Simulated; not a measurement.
## Charge state −2 of V_Si in Si3N4 (P6_3/m)

One charge state (−2) of a vacancy in Si3N4 (P6_3/m), run in a cell of 126 host atoms with 1 Si taken out.

Program: an electronic-structure code. Level of theory: plane-wave PAW DFT, PBEsol; relaxation and single points of a defect supercell at fixed charge in a uniform background. Results are calculated unless marked as measured.

### 1. Starting point

The cell holds 125 atoms: 53 Si and 72 N. Its edges and angles: a = 13.206 Å, b = 13.206 Å, c = 8.731 Å, α = 90.0°, β = 90.0°, γ = 120.0°. It derives from Si3N4 (space group P6_3/m). Nearest the centre at fractional (0.353, 0.473, 0.583): N61 at 1.73 Å, N112 at 1.74 Å, N70 at 1.74 Å, N66 at 1.74 Å, Si85 at 2.91 Å, Si2 at 2.91 Å, Si55 at 3.00 Å, Si51 at 3.00 Å. The cell carries charge −2.

Known beforehand: the electronic dielectric constant, (4.29, 4.29, 4.37), and the static one, (8.29, 8.29, 8.25), from a response run on this crystal (DFPT, PBEsol) at that run's own cell.

The cell's shortest repeat is 8.7 Å.

### 2. Relaxation, PBEsol

Each atom starts 0.05 Å or so off its site in a random direction: a symmetric start keeps its symmetry, and would miss off-centre moves and Jahn–Teller distortions. Forces are taken at one point at (¼, ¼, ¼). The cell holds 2 electrons more than the neutral one, with a uniform background that keeps it neutral on the whole.

A first try with fixed occupations did not converge (100 cycles in all, 2.5 min). This run has a Fermi–Dirac width of 0.01 eV.

Contents of qm2.relax_smeared/input.yaml:

```yaml
crystal:
  lattice:
    - [11.43668588, 6.60297367, 0.0]
    - [-11.43668588, 6.60297367, 0.0]
    - [0.0, 0.0, 8.73076733]
  atoms:
    - { symbol: Si, position: [0.01950046, 0.80655545, 0.25] }
    - { symbol: Si, position: [0.3528338, 0.47322211, 0.25] }
    - { symbol: Si, position: [0.68616713, 0.13988878, 0.25] }
    - { symbol: Si, position: [0.21294502, 0.01950046, 0.08333333] }
    - { symbol: Si, position: [0.54627835, 0.68616713, 0.08333333] }
    - { symbol: Si, position: [0.87961168, 0.3528338, 0.08333333] }
    - { symbol: Si, position: [0.13988878, 0.45372165, 0.08333333] }
    - { symbol: Si, position: [0.47322211, 0.12038832, 0.08333333] }
    - { symbol: Si, position: [0.80655545, 0.78705498, 0.08333333] }
    - { symbol: Si, position: [0.19344455, 0.21294502, 0.25] }
    - { symbol: Si, position: [0.52677789, 0.87961168, 0.25] }
    - { symbol: Si, position: [0.86011122, 0.54627835, 0.25] }
    - { symbol: Si, position: [0.12038832, 0.6471662, 0.25] }
    - { symbol: Si, position: [0.45372165, 0.31383287, 0.25] }
    - { symbol: Si, position: [0.78705498, 0.98049954, 0.25] }
    - { symbol: Si, position: [0.31383287, 0.86011122, 0.08333333] }
    - { symbol: Si, position: [0.6471662, 0.52677789, 0.08333333] }
    - { symbol: Si, position: [0.98049954, 0.19344455, 0.08333333] }
    - { symbol: "N", position: [0.0, 0.66666667, 0.25] }
    - { symbol: "N", position: [0.33333333, 0.33333333, 0.25] }
    - { symbol: "N", position: [0.66666667, 0.0, 0.25] }
    - { symbol: "N", position: [0.0, 0.33333333, 0.08333333] }
    - { symbol: "N", position: [0.33333333, 0.0, 0.08333333] }
    - { symbol: "N", position: [0.66666667, 0.66666667, 0.08333333] }
    - { symbol: "N", position: [0.21345843, 0.45653274, 0.25] }
    - { symbol: "N", position: [0.54679176, 0.12319941, 0.25] }
    - { symbol: "N", position: [0.8801251, 0.78986608, 0.25] }
    - { symbol: "N", position: [0.09025902, 0.8801251, 0.08333333] }
    - { symbol: "N", position: [0.42359235, 0.54679176, 0.08333333] }
    - { symbol: "N", position: [0.75692569, 0.21345843, 0.08333333] }
    - { symbol: "N", position: [0.12319941, 0.57640765, 0.08333333] }
    - { symbol: "N", position: [0.45653274, 0.24307431, 0.08333333] }
    - { symbol: "N", position: [0.78986608, 0.90974098, 0.08333333] }
    - { symbol: "N", position: [0.21013392, 0.09025902, 0.25] }
    - { symbol: "N", position: [0.54346726, 0.75692569, 0.25] }
    - { symbol: "N", position: [0.87680059, 0.42359235, 0.25] }
    - { symbol: "N", position: [0.1198749, 0.21013392, 0.08333333] }
    - { symbol: "N", position: [0.45320824, 0.87680059, 0.08333333] }
    - { symbol: "N", position: [0.78654157, 0.54346726, 0.08333333] }
    - { symbol: "N", position: [0.24307431, 0.78654157, 0.25] }
    - { symbol: "N", position: [0.57640765, 0.45320824, 0.25] }
    - { symbol: "N", position: [0.90974098, 0.1198749, 0.25] }
    - { symbol: Si, position: [0.01950046, 0.80655545, 0.58333333] }
    - { symbol: Si, position: [0.68616713, 0.13988878, 0.58333333] }
    - { symbol: Si, position: [0.21294502, 0.01950046, 0.41666667] }
    - { symbol: Si, position: [0.54627835, 0.68616713, 0.41666667] }
    - { symbol: Si, position: [0.87961168, 0.3528338, 0.41666667] }
    - { symbol: Si, position: [0.13988878, 0.45372165, 0.41666667] }
    - { symbol: Si, position: [0.47322211, 0.12038832, 0.41666667] }
    - { symbol: Si, position: [0.80655545, 0.78705498, 0.41666667] }
    - { symbol: Si, position: [0.19344455, 0.21294502, 0.58333333] }
    - { symbol: Si, position: [0.52677789, 0.87961168, 0.58333333] }
    - { symbol: Si, position: [0.86011122, 0.54627835, 0.58333333] }
    - { symbol: Si, position: [0.12038832, 0.6471662, 0.58333333] }
    - { symbol: Si, position: [0.45372165, 0.31383287, 0.58333333] }
    - { symbol: Si, position: [0.78705498, 0.98049954, 0.58333333] }
    - { symbol: Si, position: [0.31383287, 0.86011122, 0.41666667] }
    - { symbol: Si, position: [0.6471662, 0.52677789, 0.41666667] }
    - { symbol: Si, position: [0.98049954, 0.19344455, 0.41666667] }
    - { symbol: "N", position: [0.0, 0.66666667, 0.58333333] }
    - { symbol: "N", position: [0.33333333, 0.33333333, 0.58333333] }
    - { symbol: "N", position: [0.66666667, 0.0, 0.58333333] }
    - { symbol: "N", position: [0.0, 0.33333333, 0.41666667] }
    - { symbol: "N", position: [0.33333333, 0.0, 0.41666667] }
    - { symbol: "N", position: [0.66666667, 0.66666667, 0.41666667] }
    - { symbol: "N", position: [0.21345843, 0.45653274, 0.58333333] }
    - { symbol: "N", position: [0.54679176, 0.12319941, 0.58333333] }
    - { symbol: "N", position: [0.8801251, 0.78986608, 0.58333333] }
    - { symbol: "N", position: [0.09025902, 0.8801251, 0.41666667] }
    - { symbol: "N", position: [0.42359235, 0.54679176, 0.41666667] }
    - { symbol: "N", position: [0.75692569, 0.21345843, 0.41666667] }
    - { symbol: "N", position: [0.12319941, 0.57640765, 0.41666667] }
    - { symbol: "N", position: [0.45653274, 0.24307431, 0.41666667] }
    - { symbol: "N", position: [0.78986608, 0.90974098, 0.41666667] }
    - { symbol: "N", position: [0.21013392, 0.09025902, 0.58333333] }
    - { symbol: "N", position: [0.54346726, 0.75692569, 0.58333333] }
    - { symbol: "N", position: [0.87680059, 0.42359235, 0.58333333] }
    - { symbol: "N", position: [0.1198749, 0.21013392, 0.41666667] }
    - { symbol: "N", position: [0.45320824, 0.87680059, 0.41666667] }
    - { symbol: "N", position: [0.78654157, 0.54346726, 0.41666667] }
    - { symbol: "N", position: [0.24307431, 0.78654157, 0.58333333] }
    - { symbol: "N", position: [0.57640765, 0.45320824, 0.58333333] }
    - { symbol: "N", position: [0.90974098, 0.1198749, 0.58333333] }
    - { symbol: Si, position: [0.01950046, 0.80655545, 0.91666667] }
    - { symbol: Si, position: [0.3528338, 0.47322211, 0.91666667] }
    - { symbol: Si, position: [0.68616713, 0.13988878, 0.91666667] }
    - { symbol: Si, position: [0.21294502, 0.01950046, 0.75] }
    - { symbol: Si, position: [0.54627835, 0.68616713, 0.75] }
    - { symbol: Si, position: [0.87961168, 0.3528338, 0.75] }
    - { symbol: Si, position: [0.13988878, 0.45372165, 0.75] }
    - { symbol: Si, position: [0.47322211, 0.12038832, 0.75] }
    - { symbol: Si, position: [0.80655545, 0.78705498, 0.75] }
    - { symbol: Si, position: [0.19344455, 0.21294502, 0.91666667] }
    - { symbol: Si, position: [0.52677789, 0.87961168, 0.91666667] }
    - { symbol: Si, position: [0.86011122, 0.54627835, 0.91666667] }
    - { symbol: Si, position: [0.12038832, 0.6471662, 0.91666667] }
    - { symbol: Si, position: [0.45372165, 0.31383287, 0.91666667] }
    - { symbol: Si, position: [0.78705498, 0.98049954, 0.91666667] }
    - { symbol: Si, position: [0.31383287, 0.86011122, 0.75] }
    - { symbol: Si, position: [0.6471662, 0.52677789, 0.75] }
    - { symbol: Si, position: [0.98049954, 0.19344455, 0.75] }
    - { symbol: "N", position: [0.0, 0.66666667, 0.91666667] }
    - { symbol: "N", position: [0.33333333, 0.33333333, 0.91666667] }
    - { symbol: "N", position: [0.66666667, 0.0, 0.91666667] }
    - { symbol: "N", position: [0.0, 0.33333333, 0.75] }
    - { symbol: "N", position: [0.33333333, 0.0, 0.75] }
    - { symbol: "N", position: [0.66666667, 0.66666667, 0.75] }
    - { symbol: "N", position: [0.21345843, 0.45653274, 0.91666667] }
    - { symbol: "N", position: [0.54679176, 0.12319941, 0.91666667] }
    - { symbol: "N", position: [0.8801251, 0.78986608, 0.91666667] }
    - { symbol: "N", position: [0.09025902, 0.8801251, 0.75] }
    - { symbol: "N", position: [0.42359235, 0.54679176, 0.75] }
    - { symbol: "N", position: [0.75692569, 0.21345843, 0.75] }
    - { symbol: "N", position: [0.12319941, 0.57640765, 0.75] }
    - { symbol: "N", position: [0.45653274, 0.24307431, 0.75] }
    - { symbol: "N", position: [0.78986608, 0.90974098, 0.75] }
    - { symbol: "N", position: [0.21013392, 0.09025902, 0.91666667] }
    - { symbol: "N", position: [0.54346726, 0.75692569, 0.91666667] }
    - { symbol: "N", position: [0.87680059, 0.42359235, 0.91666667] }
    - { symbol: "N", position: [0.1198749, 0.21013392, 0.75] }
    - { symbol: "N", position: [0.45320824, 0.87680059, 0.75] }
    - { symbol: "N", position: [0.78654157, 0.54346726, 0.75] }
    - { symbol: "N", position: [0.24307431, 0.78654157, 0.91666667] }
    - { symbol: "N", position: [0.57640765, 0.45320824, 0.91666667] }
    - { symbol: "N", position: [0.90974098, 0.1198749, 0.91666667] }
  host:
    repeats: [1, 1, 3]
    atoms:
      - { symbol: Si, position: [0.01950046, 0.80655545, 0.75] }
      - { symbol: Si, position: [0.3528338, 0.47322211, 0.75] }
      # ... 40 more atoms of the perfect host
total_charge: -2
basis:
  ecutwfc: 420
  xc_grid: 2
hamiltonian:
  xc: pbesol
  pseudopotentials: { kind: paw, paw: { folder: soft_1 }, xc_functional: pbe }
kpoints:
  mp_grid: { grid: [1, 1, 1], shift: [0.25, 0.25, 0.25] }
scf:
  occupations: { method: fermi_dirac, width: 0.01 }
  max_iter: 100
output:
  forces: true
  charged_corrections:
    epsilon: [4.29, 4.29, 4.37]
    static_epsilon: [8.29, 8.29, 8.25]
    defect_position: [0.352834, 0.473222, 0.583333]
relax:
  f_tol: 0.02
  max_steps: 80
  random_displacement: { amplitude: 0.05, seed: 8736 }
checkpoint:
  write: "../qm2.relax_smeared.run"
  compress: false
  write_wavefunctions: true
  write_every: 100000
```

Command:

```sh
dft run input.yaml --threads 4 --pin off --max-ram 15073MiB --backend cpu --events-out ev --progress --plain --runs-dir out
```

Numbers of over 12 decimals in the logs are rounded to 6 here.

The log of the run:

```text
[... repeated set-up lines and file paths are left out, and long positions are rounded to six places ...]
Engine: dft, aarch64-unknown-linux-gnu
Pseudopotentials: kind: paw
Pseudopotential: Si, paw, valence charge 4, recommended cutoff 420 eV (normal), soft_1/Si.paw
Pseudopotential: N, paw, valence charge 5, recommended cutoff 420 eV (normal), soft_1/N.paw
Functional definition: PBEsol
  exchange = pbesol_x
  correlation = pbesol_c
Crystal: 125 atoms, lattice volume = 1318.628 Å³
Basis set: ecut = 420 eV, 25805 PW (Γ), exchange–correlation on 180×180×120 points (8 copies of the dense FFT grid, shifted against one another)
Bands: 412, of which v1, the nominal top of the filled ones, is band 287 counted from 1 (286 counted from 0)
Symmetry: 1 space group operations
k-points: 1
Non-local potential: Si, projectors of the file, l = 0: 2, l = 1: 2, l = 2: 1
Non-local potential: N, projectors of the file, l = 0: 2, l = 1: 2, l = 2: 1
PAW form: soft (Blöchl's): semilocal exchange-correlation on the pseudo side does not see the compensation charge
PAW frozen core: Si, regenerated for the run's functional, and the local potential with it (the file was generated under x = pbe(κ = 0.804, μ = 0.219515), c = pbe(β = 0.066725))
PAW frozen core: N, regenerated for the run's functional, and the local potential with it (the file was generated under x = pbe(κ = 0.804, μ = 0.219515), c = pbe(β = 0.066725))
PAW one-centre angular grid: Si, 110 points (default); XC on 64 Gauss nodes
PAW one-centre angular grid: N, 110 points (default); XC on 64 Gauss nodes
Initial density: superposition of atomic densities (chi_scale 0.1, normalization cell, long waves kept (reshape's long-wave potential 0.20 eV rms))
Initial wavefunctions: pseudopotential atomic-orbital guess
Functional: x = pbesol(κ = 0.804, μ = 0.123457), c = pbesol(β = 0.046)
SCF iter   1: F=—  HF=-60398.022760 eV  |F-HF|=—  |Δ(HF+E_count)|=         —  Δρ=1.44e-1  dr2=2.90e2  ethr=3.10e-3  ⟨swp⟩=6.0  Hψ=1703  notcnv=0  defer=102
preconditioner: auto → Resta (q_TF=auto, 2.375 Å⁻¹)  ε∞=3.6  [insulator: Δε(μ)=0.184 eV  Ē_g=15.155 eV  σ=0.010 eV  W_gap=1.00  n_scr=282 (ndim 8)  ℏωp=24.5 eV  f_vac=0.010  D(μ)=0.04/eV (n_scr^D=0)  ε∞_Penn≈3.6]
SCF iter   2: F=—  HF=-60318.920621 eV  |F-HF|=—  |Δ(HF+E_count)|=    7.91e1  Δρ=5.65e-2  dr2=4.22e1  ethr=3.10e-3  ⟨swp⟩=4.0  Hψ=986  notcnv=0  defer=120
SCF iter   3: F=—  HF=-60311.239584 eV  |F-HF|=—  |Δ(HF+E_count)|=    7.68e0  Δρ=3.28e-2  dr2=1.81e1  ethr=3.10e-3  ⟨swp⟩=3.0  Hψ=588  notcnv=0  defer=120
SCF iter   4: F=—  HF=-60309.272906 eV  |F-HF|=—  |Δ(HF+E_count)|=    1.97e0  Δρ=1.50e-2  dr2=3.02e0  ethr=3.10e-3  ⟨swp⟩=2.0  Hψ=479  notcnv=0  defer=120
SCF iter   5: F=—  HF=-60309.178118 eV  |F-HF|=—  |Δ(HF+E_count)|=   9.48e-2  Δρ=1.62e-2  dr2=3.93e0  ethr=5.26e-4  ⟨swp⟩=2.0  Hψ=516  notcnv=0  defer=120
SCF iter   6: F=—  HF=-60309.096916 eV  |F-HF|=—  |Δ(HF+E_count)|=   8.12e-2  Δρ=9.17e-3  dr2=1.46e0  ethr=5.26e-4  ⟨swp⟩=2.0  Hψ=476  notcnv=0  defer=120
SCF iter   7: F=—  HF=-60309.062080 eV  |F-HF|=—  |Δ(HF+E_count)|=   3.48e-2  Δρ=7.76e-3  dr2=8.06e-1  ethr=2.54e-4  ⟨swp⟩=2.0  Hψ=293  notcnv=0  defer=120
SCF iter   8: F=—  HF=-60309.041197 eV  |F-HF|=—  |Δ(HF+E_count)|=   2.09e-2  Δρ=3.49e-3  dr2=1.43e-1  ethr=1.40e-4  ⟨swp⟩=1.0  Hψ=292  notcnv=0  defer=120
SCF iter   9: F=—  HF=-60309.040014 eV  |F-HF|=—  |Δ(HF+E_count)|=   1.18e-3  Δρ=3.37e-3  dr2=2.16e-1  ethr=2.48e-5  ⟨swp⟩=2.0  Hψ=511  notcnv=0  defer=120
SCF iter  10: F=—  HF=-60309.042746 eV  |F-HF|=—  |Δ(HF+E_count)|=   2.73e-3  Δρ=3.05e-3  dr2=1.02e-1  ethr=2.48e-5  ⟨swp⟩=1.0  Hψ=292  notcnv=0  defer=120
SCF iter  11: F=—  HF=-60309.040457 eV  |F-HF|=—  |Δ(HF+E_count)|=   2.29e-3  Δρ=1.37e-3  dr2=2.07e-2  ethr=1.78e-5  ⟨swp⟩=1.0  Hψ=292  notcnv=0  defer=120
SCF iter  12: F=—  HF=-60309.040558 eV  |F-HF|=—  |Δ(HF+E_count)|=   1.01e-4  Δρ=1.70e-3  dr2=5.52e-2  ethr=3.60e-6  ⟨swp⟩=1.0  Hψ=292  notcnv=0  defer=120  recentre
SCF iter  13: F=—  HF=-60309.040210 eV  |F-HF|=—  |Δ(HF+E_count)|=   3.48e-4  Δρ=9.11e-4  dr2=1.10e-2  ethr=3.60e-6  ⟨swp⟩=1.0  Hψ=292  notcnv=0  defer=120
SCF iter  14: F=—  HF=-60309.040100 eV  |F-HF|=—  |Δ(HF+E_count)|=   1.11e-4  Δρ=5.55e-4  dr2=4.46e-3  ethr=1.91e-6  ⟨swp⟩=1.0  Hψ=292  notcnv=0  defer=120
SCF iter  15: F=—  HF=-60309.039397 eV  |F-HF|=—  |Δ(HF+E_count)|=   7.03e-4  Δρ=9.13e-5  dr2=1.49e-4  ethr=7.78e-7  ⟨swp⟩=1.0  Hψ=412  notcnv=0  defer=120
SCF iter  16: F=—  HF=-60309.039402 eV  |F-HF|=—  |Δ(HF+E_count)|=   4.86e-6  Δρ=3.20e-5  dr2=1.07e-5  ethr=2.59e-8  ⟨swp⟩=2.0  Hψ=293  notcnv=0  defer=120
SCF iter  17: F=-60309.039402 eV  HF=-60309.039403 eV  |F-HF|=8.16e-7  |Δ(HF+E_count)|=   7.88e-7  Δρ=1.05e-5  dr2=1.16e-6  ethr=1.74e-9  ⟨swp⟩=4.0  Hψ=924  notcnv=0
SCF 1 converged in 17 iterations: F = -60309.039402 eV  dr2 = 1.16e-6
  greatest PAW one-centre occupation: 0.808 electrons in one spin orbital (limit 2), on the N atom at site 60 (counted from 0), in its partial waves of l = 0
relax step   1: F+E_penalty+E_count = -60309.03940185 eV  Δ(F+E_penalty+E_count) = +0.000e0 eV  max|allowed force component| = 4.126e0 eV/Å  Δτ_max = 0.0000 Å  (17 SCF iters, dr2 threshold 1.00e-5 eV, accepted)
[...]
relax step   2: F+E_penalty+E_count = -60312.45349867 eV  Δ(F+E_penalty+E_count) = -3.414e0 eV  max|allowed force component| = 2.414e0 eV/Å  Δτ_max = 0.0804 Å  (13 SCF iters, dr2 threshold 1.00e-4 eV, accepted)
relax step   3: F+E_penalty+E_count = -60314.31478912 eV  Δ(F+E_penalty+E_count) = -1.861e0 eV  max|allowed force component| = 4.027e-1 eV/Å  Δτ_max = 0.1311 Å  (14 SCF iters, dr2 threshold 1.00e-4 eV, accepted)
relax step   4: F+E_penalty+E_count = -60314.32140488 eV  Δ(F+E_penalty+E_count) = -6.616e-3 eV  max|allowed force component| = 3.753e-1 eV/Å  Δτ_max = 0.0976 Å  (13 SCF iters, dr2 threshold 1.01e-5 eV, accepted)
relax step   5: F+E_penalty+E_count = -60314.35818117 eV  Δ(F+E_penalty+E_count) = -3.678e-2 eV  max|allowed force component| = 9.603e-2 eV/Å  Δτ_max = 0.0903 Å  (10 SCF iters, dr2 threshold 8.80e-6 eV, accepted)
relax step   6: F+E_penalty+E_count = -60314.36039614 eV  Δ(F+E_penalty+E_count) = -2.215e-3 eV  max|allowed force component| = 1.913e-2 eV/Å  Δτ_max = 0.0149 Å  (11 SCF iters, dr2 threshold 6.04e-7 eV, accepted)
[...]
relax step   7: F+E_penalty+E_count = -60314.36039633 eV  Δ(F+E_penalty+E_count) = -1.922e-7 eV  max|allowed force component| = 1.955e-2 eV/Å  Δτ_max = 0.0000 Å  (4 SCF iters, accepted)
NSCF: frozen V_eff on 1 k-points
the band table was solved once a step of the walk had ended and its energy, with any forces and stress, was formed, with the checks that follow a solve (1907 applications of the Hamiltonian). They found nothing against the state; [...]
SCF converged after 4 iterations
Free energy (F): -60314.360396 eV
Harris-Foulkes:  -60314.360396 eV  (|F-HF|=7.68e-8)
Internal energy: -60314.354792 eV  (E = F + TS)
E sigma→0 (E₀):  -60314.357594 eV
Entropy (-TS):   -0.005604 eV (-0.045 meV/atom)
Fermi energy:    8.244825 eV
--- Per-component energies (eV) ---
  E_band       = 403.169837
  E_kinetic    = 11924.431025
  E_local      = -18424.529387  (includes V_loc(G=0)·N_el)
  E_nonlocal   = 3661.219268
  E_hartree    = 6469.989864
  E_xc         = -7332.061957
  E_vxc        = -8101.451912  (∫ρ·V_xc dr)
  E_paw        = -35297.606723  (= ΣΔE_a)
  E_vpaw       = -1596.534385  (= ΣTr[D̂ρ^β])
  E_aug_tail   = 0.064457  (compensation charges beyond the density's cutoff)
  E_ewald      = -21319.557170
  E_core_change = 3.695832  (= ΣΔE_core)
  E_smearing   = -0.005604  (= −TS)
  E_closure    = -0.000000  (closes the sum)
  E_deformation_potential = -32.174864  (in the stress; not in F)
  Σ components = -60314.360396   (vs F -60314.360396, Δ=0.00e0)
--- Forces (eV/Å), atoms counted from 1 ---
  atom   1  Si    -0.00225078    -0.00084698     0.00218704
  atom   2  Si    -0.00111996     0.00522905     0.00415315
  [... 43 atoms left out ...]
  atom  46  Si    -0.00064524    -0.00971517     0.00958269
  [... 4 atoms left out ...]
  atom  51  Si     0.00249276    -0.00142774    -0.00148384
  [... 3 atoms left out ...]
  atom  55  Si     0.00624830     0.01166307    -0.00135563
  [... 5 atoms left out ...]
  atom  61  N      0.00001720    -0.00877331     0.00159348
  [... 4 atoms left out ...]
  atom  66  N     -0.01238399     0.00498023    -0.00002101
  [... 3 atoms left out ...]
  atom  70  N      0.00619040     0.00663542    -0.00357946
  [... 14 atoms left out ...]
  atom  85  Si    -0.00249542     0.00657775    -0.00585860
  [... 2 atoms left out ...]
  atom  88  Si    -0.00018447    -0.01151835    -0.00762518
  [... 23 atoms left out ...]
  atom 112  N      0.00568312     0.00115854     0.00631286
  [... 13 atoms left out ...]
  max |Σ_I F_I| component: 8.80e-5 eV/Å
--- Charged-cell corrections in eV (Makov–Payne, q = -2.000 e, ε = [8.290, 8.290, 8.250]) ---
  F (periodic)     = -60314.360396  (uncorrected; the corrections below are reported, never added to it)
  E_corr1          = +0.873158  (monopole, q²α_M/2ε̄L, of the cell on which ε is isotropic)
  F Makov-Payne    = -60313.487238  (F + E_corr1; no measured alignment; for a localised charge, not one spread in a band: unchecked)
  no potential alignment in this run, which stands beside a crystal: run the host's input off dft write-host-input, and read the two finished runs by dft place-levels (neither reads a slab, a wire or a sheet, whose cell leaves a vacuum)
--- Band table (eV) ---
  k-point 0: bands = ["-10.1058", "-9.9788", "-9.7663", "-9.4674", [... 404 left out ...] "16.9617", "16.9812", "17.0004", "17.0455"]
--- Relaxed structure (7 steps of the walk, 7 accepted, 0 SCFs on fresh bases) ---
  F+E_penalty+E_count = -60314.36039633 eV   max|allowed force component| = 1.955e-2 eV/Å
  atoms:
    - { symbol: Si, position: [0.019474, 0.806451, 0.250167] }
    - { symbol: Si, position: [0.351611, 0.472858, 0.256157] }
    [... 43 atoms left out ...]
    - { symbol: Si, position: [0.543858, 0.683333, 0.416681] }
    [... 4 atoms left out ...]
    - { symbol: Si, position: [0.195482, 0.217278, 0.583858] }
    [... 3 atoms left out ...]
    - { symbol: Si, position: [0.453710, 0.316896, 0.583905] }
    [... 5 atoms left out ...]
    - { symbol: N, position: [0.333358, 0.327813, 0.583737] }
    [... 4 atoms left out ...]
    - { symbol: N, position: [0.205588, 0.450508, 0.583856] }
    [... 3 atoms left out ...]
    - { symbol: N, position: [0.432322, 0.548049, 0.403829] }
    [... 14 atoms left out ...]
    - { symbol: Si, position: [0.351587, 0.472830, 0.911516] }
    [... 2 atoms left out ...]
    - { symbol: Si, position: [0.543880, 0.683349, 0.750885] }
    [... 23 atoms left out ...]
    - { symbol: N, position: [0.432249, 0.548061, 0.763760] }
    [... 13 atoms left out ...]
```

Wall time 3.9 min (4 threads of Arm Neoverse V2, shared host); peak memory 3 GiB; 15 min of CPU time.

(Part 1 of 2 ends here.)

[Logs are printed without paths, hosts, clocks, repeated set-up lines and the standing remarks that a program may print on its own settings, such as how far it seeks lower states.]

[Hosts, paths, dates, database ids (printed as entryN), source tags and the programs' standing remarks are cut or masked in the printed files.]

[A defect's name tells the site on which it was built; relaxed atoms can leave that site.]

[For some hosts the program warned that the k-mesh of the response run may be too coarse for force constants and the static dielectric constant; such warnings are not shown here.]
